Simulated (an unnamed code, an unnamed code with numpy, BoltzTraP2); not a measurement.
## KLuS2: hole mobility, acoustic against temperature, fitted and tested on a withheld row

System: KLuS2, 1 K, 1 Lu and 2 S in the cell, space group R-3m. Cell as run: a = 7.639, b = 7.639, c = 7.639 Å, angles 30.0, 30.0, 30.0°, 4 atoms. From the study “KLuS2: polar coupling, polarons and model mobilities”.

Method: DFT PBEsol, scalar-relativistic, plane waves, PAW (unnamed code). Settings shared by all rows: cutoff 420 eV. The relaxation-time mobilities include in-scattering, computed again from the inputs after a first pass without it. The continuum model cannot tell whether a carrier traps itself on a few atoms, as holes do in many halides and oxides. Two models stand side by side: the polaron model dresses the carrier and counts polar modes alone, while the relaxation-time model keeps the bare mass and adds acoustic and impurity scattering, so their mobilities need not agree. Hellwarth's formula also reads low where kT is well under the phonon energy, by about 3kT/2ħω. These are closed-form models on parabolic, isotropic bands, good for trends.

Models at n = N_ionised = 1e16 cm^-3; no intervalley or optical deformation scattering.

Results; the value marked ? is withheld:

```
temperature (K)  hole mobility, acoustic (cm²/Vs)
            100                              7400
            150                              4030
            200                              2620
            300                              1420
            400                               925
            500                               662
            700                                 ?
```

Choose a law, fit it, and give the withheld hole mobility, acoustic (temperature = 700 K).

**Law.** Phonon-limited mobilities often follow a power of the temperature over a limited range, a straight line of ln μ against ln T. Only rows from 200 K up are used. In symbols, ln μ = c0 + c1 ln T, with hole mobility, acoustic in cm²/Vs.

**Fit.** Least squares on 4 rows: the means are 5.80205 for ln T and 7.1136 for ln μ; the sums about the means are Sxx = 0.469506 and Sxy = -0.704562. So c1 = Sxy/Sxx = -1.5006 and c0 = 7.1136 − c1 × 5.80205 = 15.82.

```
temperature (K)    ln T    ln μ  computed     fit  computed − fit
            200  5.2983  7.8709      2620  2615.9             4.1
            300  5.7038  7.2584      1420  1423.5            -3.5
            400  5.9915  6.8298       925   924.4             0.6
            500  6.2146  6.4953       662   661.4             0.6
```

The exponent is c1 = -1.5, so μ goes as T^-1.5 over this range. This recovers the T^(−3/2) law that the deformation-potential formula has built in.

**Prediction.** At temperature = 700 K, ln T = 6.5511, the fit gives ln μ = 5.9894, so the law predicts 399.2 cm²/Vs. The computed value is 400 cm²/Vs, 0.8 above the prediction. The row lies beyond the fitted rows, so this is an extrapolation.

Measured cost of this study's runs, whether or not they are used above (PBEsol, KLuS2, 4 atoms), all on 2 threads of Intel Xeon Platinum 8488C (Sapphire Rapids), shared host:

| program | run | k-mesh | cutoff | dense mesh | runs | wall time |
| --- | --- | --- | --- | --- | --- | --- |
| unnamed code | SCF | 6×6×6 | 420 eV | – | 1 | 3.7 s |
| unnamed code | relaxation of atoms | 9×9×9 | 420 eV | – | 1 | 21 s |
| unnamed code | SCF | 9×9×9 | 420 eV | – | 1 | 36 s |
| unnamed code | SCF, dense-mesh levels and bands, from a saved state | 9×9×9 | 420 eV | 18×18×18 | 1 | 26 s |
| unnamed code | SCF and states at listed k-points, from a saved state | 9×9×9 | 420 eV | – | 1 | 7.6 s |
| BoltzTraP2 | BoltzTraP2 interpolation and integration | – | – | 18×18×18 | 1 | 12 s |
| unnamed code | relaxation of atoms and states at listed k-points | 6×6×6 | 420 eV | – | 6 | 8.8 to 18 s each |
| unnamed code | relaxation of atoms | 6×6×6 | 420 eV | – | 1 | 17 s |
| unnamed code | DFPT phonons | 9×9×9 | 420 eV | – | 1 | 7.2 min |

[Launcher and loader lines and one remark on files are left out of these logs.]

[Logs are printed without paths, hosts, clocks, repeated set-up lines and the standing remarks that a program may print on its own settings, such as how far it seeks lower states.]

[Hosts, paths, dates, database ids (printed as entryN), source tags and the programs' standing remarks are cut or masked in the printed files.]
